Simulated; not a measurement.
## BAs (F-43m): mode 4 T2 against carriers, fitted and tested on a withheld row

System: BAs (F-43m), 1 B and 1 As in the cell. Cell as run: a = 3.346, b = 3.346, c = 3.346 Å, angles 60.0, 60.0, 60.0°, 2 atoms. From the study “Free carriers and the phonons of BAs (F-43m)”.

Method: DFT LDA, scalar-relativistic, plane waves, PAW; PAW set soft_1. Settings shared by all rows: cutoff 420 eV. At 2 and 10 × 10²⁰ cm⁻³ the coarser mesh moves the optical modes by up to 0.10 cm⁻¹, a measure of the error left by the mesh there. The response is adiabatic: the carriers follow the ions at once. Where they cannot, as for a zone-centre mode faster than their scattering, measured shifts differ, and line shapes are not given here. The background stands for dopants without their size, scattering or local bonds, and the cell is that of the neutral crystal, although carriers also change the volume at rest, which would shift the modes as well. In a polar crystal the carriers also screen the field of the longitudinal modes, often the largest effect; only modes without that field are treated here.

Electrons count positive and holes negative; without the LO-TO term; modes are tracked from the neutral crystal by their patterns, and those within 0.3 cm⁻¹ of each other stand once; the cell of the neutral crystal is kept and the atoms are relaxed where symmetry leaves them free; all runs use 36×36×36 k points and Fermi-Dirac smearing of 0.03 eV.

Results; the value marked ? is withheld:

```
carriers (10²⁰ cm⁻³)  mode 4 T2 (cm⁻¹)
                   0            699.91
                   1            699.24
                   2            698.53
                   4                 ?
                   6            694.99
                  10            690.90
                  15            685.75
```

What mode 4 T2 should the row at carriers = 4 10²⁰ cm⁻³ hold? Fit a suitable law to the other rows.

**Law.** No simple law fixes the shift; it is smooth in the density once the band edge is well sampled, so an empirical parabola is fitted to the doped rows. In symbols, ω = c0 + c1 x + c2 x², x in 10²⁰ cm⁻³, with mode 4 T2 in cm⁻¹.

**Fit.** Least squares on 5 rows gives c0 = 700.141, c1 = -0.81582 and c2 = -0.0097219.

```
carriers (10²⁰ cm⁻³)  computed      fit  computed − fit
                   1    699.24  699.315          -0.075
                   2    698.53  698.470           0.060
                   6    694.99  694.896           0.094
                  10    690.90  691.011          -0.111
                  15    685.75  685.716           0.034
```

At x = 4 the slope c1 + 2 c2 x is -0.894 cm⁻¹ for each 10²⁰ cm⁻³.

**Prediction.** At carriers = 4 10²⁰ cm⁻³ the law predicts 696.722 cm⁻¹. The computed value is 696.90 cm⁻¹, 0.178 above the prediction (under 0.1 % of it). The row lies between fitted rows, so this is an interpolation. The miss is 2.2 times the rms residual of the fit, 0.079.

Measured cost of this study's runs, whether or not they are used above (LDA, BAs, 2 atoms, cutoff 420 eV), all on 4 threads of Arm Neoverse V1, shared host:

| run | charge | k-mesh | runs | wall time |
| --- | --- | --- | --- | --- |
| cell relaxation | 0 | 10×10×10 to 12×12×12 | 2 | 2.6 to 2.7 s each |
| SCF | -0.039726 to 0 | 36×36×36 | 7 | 12 to 13 s each |
| DFPT phonons | -0.039726 to 0 | 29×29×29 to 36×36×36 | 9 | 56 s to 1.8 min each |

[Logs are printed without paths, hosts, clocks, repeated set-up lines and the standing remarks that a program may print on its own settings, such as how far it seeks lower states.]

[Hosts, paths, dates, database ids (printed as entryN), source tags and the programs' standing remarks are cut or masked in the printed files.]
